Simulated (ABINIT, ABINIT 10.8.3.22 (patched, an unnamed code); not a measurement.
**How the form of the self-energy moves the gap of TlBr (Pm-3m)**

Wanted: the gap of TlBr (Pm-3m) under several approximations, with cost.

Main program and level: ABINIT 10.8.3.22 (patched build); PBE and many-body steps on it, plane waves.

This is a report of a sequence of runs, with most program output left out.

## 1. Starting point

Symmetry: Pm-3m, No. 221, cubic system. Conventional cell: a = 3.980 Å, b = 3.980 Å, c = 3.980 Å, α = 90.00°, β = 90.00°, γ = 90.00°. Tl has 8 Br at 3.45 Å nearest. Br has 8 Tl at 3.45 Å nearest. Farther neighbours and most contacts between anions are not listed.

The cell and positions come from the Crystallography Open Database and are kept as given unless a step says otherwise. Spin-orbit coupling is left out unless a step names it.

## 2. Empty states on the mesh, 2×2×2 mesh, 122 bands

This step: ABINIT 10.8.3.22 (patched build); DFT, PBE, plane waves, norm-conserving pseudopotentials.

The sums over transitions need many empty states on a uniform mesh; this step solves for them.

File run.abi:

```
acell 3*1.0 Angstrom
rprim 
  3.980000000000 0.000000000000 0.000000000000
  0.000000000000 3.980000000000 0.000000000000
  0.000000000000 0.000000000000 3.980000000000
ntypat 2
znucl 81 35
natom 2
typat 1 2
xred 
  0.000000000000 0.000000000000 0.000000000000
  0.500000000000 0.500000000000 0.500000000000
pp_dirpath "pseudos"
pseudos "Tl.upf, Br.upf"
ecut 27
ngkpt 2 2 2
nshiftk 1
shiftk 0 0 0
kptopt 1
chksymbreak 0
iscf -2
irdden 1
istwfk *1
nband 122
nbdbuf 10
tolwfr 1e-09
nstep 60
prtvol 0
indata_prefix "in"
outdata_prefix "out"
tmpdata_prefix "tmp"
```

Run with:

```
abinit run.abi > log
```

It took 39 s on 1 MPI rank of Arm Neoverse V2, shared host; peak memory 0.08 GiB.

This step gave:

```yaml
gap: 1.863 eV
k_of_the_valence_top: 0.5, 0, 0
k_of_the_conduction_bottom: 0.5, 0, 0
least_direct_gap: 1.863 eV
k_points_computed: 4
lowest_point_of_the_top_converged_band_above_the_valence_top: 72.5347 eV
```

On this mesh the gap is 1.863 eV.

The density comes from a self-consistent run that is not shown.

## 3. Screening, 2×2×2 mesh, 51 bands, screening to 114.3 eV

The RPA dielectric matrix is built and inverted for each q.

This step: RPA screening on PBE, plane waves, norm-conserving pseudopotentials.

Changes to run.abi since step 2:

```diff
@@ -20,10 +20,11 @@
 chksymbreak 0
-iscf -2
-irdden 1
 istwfk *1
-nband 122
-nbdbuf 10
-tolwfr 1e-09
-nstep 60
-prtvol 0
+occopt 1
+irdwfk 1
+optdriver 3
+nband 51
+ecuteps 4.2
+inclvkb 2
+awtr 1
+symchi 1
 indata_prefix "in"
```

Run with:

```
abinit run.abi > log
```

The job ended after 4.7 s (1 MPI rank; peak memory 0.12 GiB).

Numbers from this step:

```yaml
eps_infinity_with_local_fields_on_this_mesh_along_the_program_s_q_direction: 15.96
the_same_without_local_fields: 18.17
plasma_frequency: 20.91 eV
plane_waves_in_the_screening_matrix: 179
```

Local fields lower ε∞ by 12 %. On a Γ-centred mesh this coarse the value itself is usually too large, while a short band sum pulls it down.

## 4. G0W0, Godby-Needs plasmon pole

The self-energy is evaluated for the states that the input lists, and the levels follow from it, in one-shot runs by the linearised quasiparticle equation.

This step: G0W0 on PBE, plane waves, norm-conserving pseudopotentials.

Changes to run.abi since step 3:

```diff
@@ -23,8 +23,17 @@
 irdwfk 1
-optdriver 3
+optdriver 4
 nband 51
+gwcalctyp 0
+ecutsigx 27
+symsigma 1
+nkptgw 2
+kptgw 
+  0.5000000000 0.0000000000 0.0000000000
+  0.0000000000 0.0000000000 0.0000000000
+bdgw 
+  8 13
+  8 12
 ecuteps 4.2
-inclvkb 2
-awtr 1
-symchi 1
+irdscr 1
+ppmodel 1
 indata_prefix "in"
```

Run with:

```
abinit run.abi > log
```

Elapsed: 5.7 s, on 1 MPI rank; peak memory 0.14 GiB.

Numbers from this step:

- G0W0 gap on the points computed: 2.330 eV
- starting gap on the mesh: 1.863 eV
- k of the valence top: 0.5, 0, 0
- k of the conduction bottom: 0.5, 0, 0
- Z at the valence top: 0.793
- Z at the conduction bottom: 0.815
- least direct G0W0 gap on the computed points: 2.330 eV

The gap on the mesh goes from 1.86 eV to 2.33 eV, a correction of +0.47 eV.

## 5. G0W0, Hybertsen-Louie plasmon pole

Changes to run.abi since step 4:

```diff
@@ -37,3 +37,3 @@
 irdscr 1
-ppmodel 1
+ppmodel 2
 indata_prefix "in"
```

Run with:

```
abinit run.abi > log
```

It took 5.6 s on 1 MPI rank; peak memory 0.14 GiB.

This step gave:

```yaml
g0w0_gap_on_the_points_computed: 2.337 eV
starting_gap_on_the_mesh: 1.863 eV
k_of_the_valence_top: 0.5, 0, 0
k_of_the_conduction_bottom: 0.5, 0, 0
z_at_the_valence_top: 0.831
z_at_the_conduction_bottom: 0.843
least_direct_g0w0_gap_on_the_computed_points: 2.337 eV
```

Against G0W0 in ABINIT (2×2×2 mesh, 51 bands, screening to 114.3 eV, Godby-Needs plasmon pole), the gap moves by +0.007 eV.

## 6. G0W0, von der Linden-Horsch plasmon pole

Changes to run.abi since step 5:

```diff
@@ -37,3 +37,3 @@
 irdscr 1
-ppmodel 2
+ppmodel 3
 indata_prefix "in"
```

Run with:

```
abinit run.abi > log
```

Wall time 3.4 s (1 MPI rank); peak memory 0.13 GiB.

Numbers from this step:

* G0W0 gap on the points computed: 2.335 eV
* starting gap on the mesh: 1.863 eV
* k of the valence top: 0.5, 0, 0
* k of the conduction bottom: 0.5, 0, 0
* least direct G0W0 gap on the computed points: 2.335 eV

Against G0W0 in ABINIT (2×2×2 mesh, 51 bands, screening to 114.3 eV, Godby-Needs plasmon pole), the gap moves by +0.005 eV.

## 7. One-shot COHSEX

This step: one-shot COHSEX on PBE, plane waves, norm-conserving pseudopotentials.

Changes to run.abi since step 6:

```diff
@@ -25,3 +25,3 @@
 nband 51
-gwcalctyp 0
+gwcalctyp 7
 ecutsigx 27
@@ -37,3 +37,2 @@
 irdscr 1
-ppmodel 3
 indata_prefix "in"
```

Run with:

```
abinit run.abi > log
```

It took 2.2 s on 1 MPI rank; peak memory 0.12 GiB.

This step gave:

```yaml
quasiparticle_gap_on_the_points_computed: 3.38 eV
starting_gap_on_the_mesh: 1.863 eV
k_of_the_valence_top: 0.5, 0, 0
k_of_the_conduction_bottom: 0.5, 0, 0
least_direct_quasiparticle_gap_on_the_computed_points: 3.38 eV
```

Against G0W0 in ABINIT (2×2×2 mesh, 51 bands, screening to 114.3 eV, Godby-Needs plasmon pole), the gap moves by +1.050 eV.

## 8. One-shot Hartree-Fock

This step: one-shot Hartree-Fock on PBE, plane waves, norm-conserving pseudopotentials.

Changes to run.abi since step 7:

```diff
@@ -24,4 +24,4 @@
 optdriver 4
-nband 51
-gwcalctyp 7
+nband 14
+gwcalctyp 5
 ecutsigx 27
@@ -35,4 +35,4 @@
   8 12
-ecuteps 4.2
-irdscr 1
+ixc_sigma 40
+fftgw 31
 indata_prefix "in"
```

Run with:

```
abinit run.abi > log
```

Elapsed: 2 s, on 1 MPI rank; peak memory 0.11 GiB.

This step gave:

```yaml
quasiparticle_gap_on_the_points_computed: 7.687 eV
starting_gap_on_the_mesh: 1.863 eV
k_of_the_valence_top: 0.5, 0, 0
k_of_the_conduction_bottom: 0.5, 0, 0
least_direct_quasiparticle_gap_on_the_computed_points: 7.687 eV
```

Against G0W0 in ABINIT (2×2×2 mesh, 51 bands, screening to 114.3 eV, Godby-Needs plasmon pole), the gap moves by +5.357 eV.

## 9. Screening, 2×2×2 mesh, 51 bands, screening to 114.3 eV

This step: RPA screening on PBE, plane waves, norm-conserving pseudopotentials.

Changes to run.abi since step 8:

```diff
@@ -23,16 +23,14 @@
 irdwfk 1
-optdriver 4
-nband 14
-gwcalctyp 5
-ecutsigx 27
-symsigma 1
-nkptgw 2
-kptgw 
-  0.5000000000 0.0000000000 0.0000000000
-  0.0000000000 0.0000000000 0.0000000000
-bdgw 
-  8 13
-  8 12
-ixc_sigma 40
-fftgw 31
+optdriver 3
+nband 51
+ecuteps 4.2
+inclvkb 2
+awtr 1
+symchi 1
+gwcalctyp 2
+nfreqre 16
+freqremax 40 eV
+nfreqim 8
+spmeth 1
+nomegasf 120
 indata_prefix "in"
```

Run with:

```
abinit run.abi > log
```

Elapsed: 6.2 s, on 1 MPI rank; peak memory 0.19 GiB.

Numbers from this step:

| Property | Result |
| --- | --- |
| ε∞ with local fields, on this mesh, along the program's q direction | 16.07 |
| the same without local fields | 18.30 |
| plasma frequency | 20.91 eV |
| plane waves in the screening matrix | 179 |

## 10. G0W0, contour deformation

This step: G0W0 on PBE, plane waves, norm-conserving pseudopotentials.

Changes to run.abi since step 9:

```diff
@@ -23,14 +23,16 @@
 irdwfk 1
-optdriver 3
+optdriver 4
 nband 51
+gwcalctyp 2
+ecutsigx 27
+symsigma 1
+nkptgw 2
+kptgw 
+  0.5000000000 0.0000000000 0.0000000000
+  0.0000000000 0.0000000000 0.0000000000
+bdgw 
+  8 13
+  8 12
 ecuteps 4.2
-inclvkb 2
-awtr 1
-symchi 1
-gwcalctyp 2
-nfreqre 16
-freqremax 40 eV
-nfreqim 8
-spmeth 1
-nomegasf 120
+irdscr 1
 indata_prefix "in"
```

Run with:

```
abinit run.abi > log
```

The job ended after 4.8 s (1 MPI rank; peak memory 0.18 GiB).

Numbers from this step:

| Item | Value |
| --- | --- |
| G0W0 gap on the points computed | 2.353 eV |
| starting gap on the mesh | 1.863 eV |
| k of the valence top | 0.5, 0, 0 |
| k of the conduction bottom | 0.5, 0, 0 |
| least direct G0W0 gap on the computed points | 2.353 eV |

Against G0W0 in ABINIT (2×2×2 mesh, 51 bands, screening to 114.3 eV, Godby-Needs plasmon pole), the gap moves by +0.023 eV.

## 11. Side by side

Times are wall times on 1 MPI rank of Arm Neoverse V2, shared host, good to a factor of about two. A run's time includes the screening step that it read.

```csv
run,mesh,bands,screening cutoff (eV),DFT gap (eV),gap on the mesh (eV),direct (eV),ε∞ used,time
"G0W0, Godby-Needs plasmon pole",2×2×2,51,114.3,1.863,2.330,2.330,15.96,10 s
"G0W0, Hybertsen-Louie plasmon pole",2×2×2,51,114.3,1.863,2.337,2.337,15.96,10 s
"G0W0, von der Linden-Horsch plasmon pole",2×2×2,51,114.3,1.863,2.335,2.335,15.96,8.1 s
one-shot COHSEX,2×2×2,51,114.3,1.863,3.380,3.380,15.96,6.9 s
one-shot Hartree-Fock,2×2×2,-,-,1.863,7.687,7.687,-,2 s
"G0W0, contour deformation",2×2×2,51,114.3,1.863,2.353,2.353,16.07,11 s
```

## 12. Summary of results

| Property | Result |
| --- | --- |
| G0W0, Godby-Needs plasmon pole | 2.330 eV |
| G0W0, Hybertsen-Louie plasmon pole | 2.337 eV |
| G0W0, von der Linden-Horsch plasmon pole | 2.335 eV |
| one-shot COHSEX | 3.380 eV |
| one-shot Hartree-Fock | 7.687 eV |
| G0W0, contour deformation | 2.353 eV |
| known limits | not at the basis limit; exchange with frozen shells missing; no spin-orbit coupling; coarse k mesh |

**Reading.** G0W0, Hybertsen-Louie plasmon pole: +0.007 eV against G0W0, Godby-Needs plasmon pole. G0W0, von der Linden-Horsch plasmon pole: +0.005 eV against G0W0, Godby-Needs plasmon pole. One-shot COHSEX: +1.050 eV against G0W0, Godby-Needs plasmon pole. One-shot Hartree-Fock: +5.357 eV against G0W0, Godby-Needs plasmon pole. G0W0, contour deformation: +0.023 eV against G0W0, Godby-Needs plasmon pole. Bare exchange alone opens the gap to 7.69 eV; against G0W0, correlation takes back 5.36 eV. Static COHSEX lies above G0W0: it lacks the factor Z and overstates the Coulomb hole of the filled states. Bands and cutoff are finite, so the gap is not at the basis limit. The miss can reach some tenths of an eV and take either sign; the mesh is an error of its own. In the G0W0 runs levels were corrected at 2 k points alone, so a gap called «on the mesh» is the least over those, and an edge elsewhere would be missed. The 2×2×2 mesh is coarse for this cell, which bears on the long-range parts of exchange and screening. Where an edge is built on 6p states of lead, bismuth or thallium, scalar-relativistic gaps usually stand too wide, by a few tenths to over one eV. The norm-conserving file of at least one element keeps a d shell over frozen s and p shells of the same row. Exchange with those shells is missing from the self-energy, an error of 0.3 to 0.9 eV in cases checked, whose sign depends on which edge lies on those atoms. The many-body steps are scalar-relativistic: spin-orbit coupling is not in them.

[Paths, hosts, dates, memory and timing lines, banners, echoed tables and standing remarks are left out of the program output.]

[Logs are printed without paths, hosts, clocks, repeated set-up lines and the standing remarks that a program may print on its own settings, such as how far it seeks lower states.]

[Runs of the session that timed out or met a known fault of the program may be left out.]

[Hosts, paths, dates, database ids (printed as entryN), source tags and the programs' standing remarks are cut or masked in the printed files.]

[G0W0 gaps are taken among the corrected bands and points alone; a level outside them can change the order at an edge.]

[Where the unnamed code stands beside ABINIT at settings called matched, ABINIT's density can come from a denser mesh and the files from another edition; pairs whose starting gaps differed by over 0.03 eV were left out, so agreement reads better than it is.]
